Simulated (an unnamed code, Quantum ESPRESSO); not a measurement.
# CaPd (Pm-3m): what goes wrong in a phonon run

What do faulty inputs do to a phonon run on CaPd (Pm-3m)?

Program: Quantum ESPRESSO 7.5. Level of theory: DFT PBEsol, scalar-relativistic, plane waves, GBRV ultrasoft pseudopotentials. Results are calculated unless marked as measured.

Most raw output is cut from this account.

## Step 1: The structure

Symmetry: Pm-3m, No. 221, cubic system. Conventional cell: a = 3.468 Å, b = 3.468 Å, c = 3.468 Å, α = 90.00°, β = 90.00°, γ = 90.00°. Nearest to Ca lie 8 Pd at 3.00 Å. Nearest to Pd lie 8 Ca at 3.00 Å. Farther neighbours are not listed.

## Step 2: Self-consistent run for the response

Perturbation theory inherits every error of the wavefunctions, so the threshold is set near the limit of the arithmetic. Occupations are smeared.

scf.in

```
 &control
    calculation='scf',
    prefix='x',
    outdir='./tmp',
    pseudo_dir='./pseudo',
    tprnfor=.true.,
    tstress=.true.,
 /
 &system
    ibrav=1,
    celldm(1)=6.55398144,
    nat=2,
    ntyp=2,
    ecutwfc=40.0,
    ecutrho=240.0,
    occupations='smearing',
    smearing='mv',
    degauss=0.02,
 /
 &electrons
    conv_thr=1.0d-12,
    mixing_beta=0.7,
    electron_maxstep=100,
 /
ATOMIC_SPECIES
 Ca     40.0780  Ca.upf
 Pd    106.4200  Pd.upf
ATOMIC_POSITIONS crystal
 Ca     0.000000000   0.000000000   0.000000000
 Pd     0.500000000   0.500000000   0.500000000
K_POINTS automatic
 10 10 10 0 0 0
```

Started as:

```
> OMP_NUM_THREADS=1 mpirun -n 4 pw.x -nk 4 -in scf.in > scf.out
```

Elapsed: 5.2 s, on 4 MPI ranks of AMD EPYC 9R45, shared host.

Numbers from this step:

```
volume per atom   : 20.86 Å³
pressure          : 0.02200 GPa
gap on the k-mesh : 0 eV
```

The cell stands at 0.022 GPa, close enough for phonons.

## Step 3: Linear response at Γ

At q = 0 one unit cell holds all displacements; symmetry groups them into irreducible representations that are solved one by one. With smeared occupations no response to a homogeneous field can be asked.

ph.in

```
phonons
 &inputph
    prefix='x',
    outdir='./tmp',
    fildyn='g.dyn',
    tr2_ph=1.0d-18,
    alpha_mix(1)=0.4,
    nmix_ph=8,
 /
0.000000000 0.000000000 0.000000000
```

Started as:

```
> OMP_NUM_THREADS=1 mpirun -n 4 ph.x -nk 4 -in ph.in > ph.out
```

Wall time 41 s (4 MPI ranks); 2.7 min of CPU time.

Read from the output:

```yaml
largest_acoustic_frequency_at_the_zone_centre_before_the_sum_rule: -7.73 cm⁻¹
highest_optical_zone_centre_mode_no_lo_to_term: 161.0 cm⁻¹
lowest_optical_zone_centre_mode: 161.0 cm⁻¹
```

The acoustic modes at Γ come out as far as 7.7 cm⁻¹ from zero, where they should vanish, a small numerical error.

## Step 4: Zone-centre response: a misspelt key

It starts from a fresh copy of the ground state of step 2.

ph.in

```
phonons
 &inputph
    prefix='x',
    outdir='./tmp',
    fildyn='b.dyn',
    tr2_ph=1.0d-18,
    alpha_mix(1)=0.4,
    nmix_ph=8,
    tr2ph=1.0d-14,
 /
0.000000000 0.000000000 0.000000000
```

The job ended after 0.63 s (4 MPI ranks).

The program refused the input: “Error in routine read_namelists (1): bad line in namelist &inputph: " tr2ph=1.0d-14," (error could be in the previous line)”.

The fault: a misspelt key.

The parser knows a fixed set of names; the spelling has to be mended.

## Step 5: Ground state: a cutoff far too low

scf.in, as its differences from that of step 2:

```diff
@@ -13,4 +13,4 @@
     ntyp=2,
-    ecutwfc=40.0,
-    ecutrho=240.0,
+    ecutwfc=6.0,
+    ecutrho=36.0,
     occupations='smearing',
@@ -20,5 +20,5 @@
  &electrons
-    conv_thr=1.0d-12,
+    conv_thr=1.0d-10,
     mixing_beta=0.7,
-    electron_maxstep=100,
+    electron_maxstep=60,
  /
```

Started as:

```
> OMP_NUM_THREADS=1 mpirun -n 4 pw.x -nk 4 -in scf.in > scf.out
```

Run time: 1.2 s. Hardware: 4 MPI ranks.

The program raised no error, yet the settings are not those of a careful run.

The fault: a cutoff far too low; the pressure is -1995 GPa against 0.02200 GPa in the sound run.

The basis can't describe the potentials; the cutoff belongs at or above the value recommended for the files.

## Step 6: Linear response at Γ: a cutoff far too low

The response is run on the faulty ground state of the step before.

It starts from a fresh copy of the ground state of step 5.

ph.in, as its differences from that of step 4:

```diff
@@ -8,3 +8,3 @@
     nmix_ph=8,
-    tr2ph=1.0d-14,
+    niter_ph=50,
  /
```

Started as:

```
> OMP_NUM_THREADS=1 mpirun -n 4 ph.x -nk 4 -in ph.in > ph.out
```

The job ended after 2.9 s (4 MPI ranks; 11 s of CPU time).

The program raised no error, yet the settings are not those of a careful run.

The fault: a cutoff far too low; the modes run from -154 to -80 cm⁻¹, where the sound run has -8 to 161 cm⁻¹.

The basis can't describe the potentials; the cutoff belongs at or above the value recommended for the files.

## Step 7: Summary of results

```
A misspelt key (ph.x)       : refused: Error in routine read_namelists (1): bad line in namelist &inputph: " tr2ph=1.0d-14," (error could be in the previous line)
A cutoff far too low (pw.x) : ran to the end; the pressure is -1995 GPa against 0.02200 GPa in the sound run
A cutoff far too low (ph.x) : ran to the end; the modes run from -154 to -80 cm⁻¹, where the sound run has -8 to 161 cm⁻¹
```

**Reading.** An error message ends the chain for a misspelt key. It runs on without an error for a cutoff far too low; there the results, not the exit status, have to be read.

[Host names and launcher messages were left out of these logs when they were recorded.]

[Logs are printed without paths, hosts, clocks, repeated set-up lines and the standing remarks that a program may print on its own settings, such as how far it seeks lower states.]

[Hosts, paths, dates, database ids (printed as entryN), source tags and the programs' standing remarks are cut or masked in the printed files.]
